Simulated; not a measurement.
Planning a GW calculation on Sr2TaGaO6 (I4/m).

```yaml
crystal:
  lattice:
    - [-2.78769, 2.78769, 3.94745]
    - [2.78769, -2.78769, 3.94745]
    - [2.78769, 2.78769, -3.94745]
  atoms:
    - { symbol: Sr, position: [0.75000, 0.25000, 0.50000] }
    - { symbol: Sr, position: [0.25000, 0.75000, 0.50000] }
    - { symbol: Ta, position: [0.50000, 0.50000, 0.00000] }
    - { symbol: Ga, position: [0.00000, 0.00000, 0.00000] }
    - { symbol: O, position: [0.24990, 0.24990, 0.00000] }
    - { symbol: O, position: [0.75010, 0.75010, 0.00000] }
    - { symbol: O, position: [0.23270, 0.26710, 0.49980] }
    - { symbol: O, position: [0.26710, 0.76730, 0.03440] }
    - { symbol: O, position: [0.76730, 0.73290, 0.50020] }
    - { symbol: O, position: [0.73290, 0.23270, 0.96560] }
```

The cell and positions come from the Crystallography Open Database and are kept as given unless a step says otherwise. Spin-orbit coupling is left out unless a run names it.

Runs so far (start LDA, hard PAW files, 4×4×4 mesh). Times are wall times on 1 × NVIDIA H100 80GB HBM3 (shared by 3 runs) with 4 threads of AMD EPYC 7R13 (Zen 3), shared host, good to a factor of about two.

| bands summed | cutoff (eV) | gap on the mesh (eV) | time |
| --- | --- | --- | --- |
| 373 | 110 | 5.751 | 53 s |
| 781 | 190 | 5.855 | 84 s |
| 1288 | 270 | 5.924 | 3.2 min |

What should the next rung give, with 2115 bands and screening to 380 eV, and where is the limit?

The error falls about as one over the bands when the cutoff rises with them. A line through the two highest rungs given predicts 5.966 eV; the run gave 5.977 eV, close to it. The two highest rungs put the limit near 6.060 eV, the pair below near 6.031 eV; their difference is a rough measure of what is unsettled in bands and cutoff; the mesh is a separate error.

Gaps are over the mesh's points; an edge off the mesh would be missed. Limits: not at the basis limit; no spin-orbit coupling.

[Paths, hosts, dates, memory and timing lines, banners, echoed tables and standing remarks are left out of the program output.]

[Logs are printed without paths, hosts, clocks, repeated set-up lines and the standing remarks that a program may print on its own settings, such as how far it seeks lower states.]

[Runs of the session that timed out or met a known fault of the program may be left out.]

[Cells called generated may have been cut or substituted from an entry of the Crystallography Open Database or the Materials Project.]

[Hosts, paths, dates, database ids (printed as entryN), source tags and the programs' standing remarks are cut or masked in the printed files.]
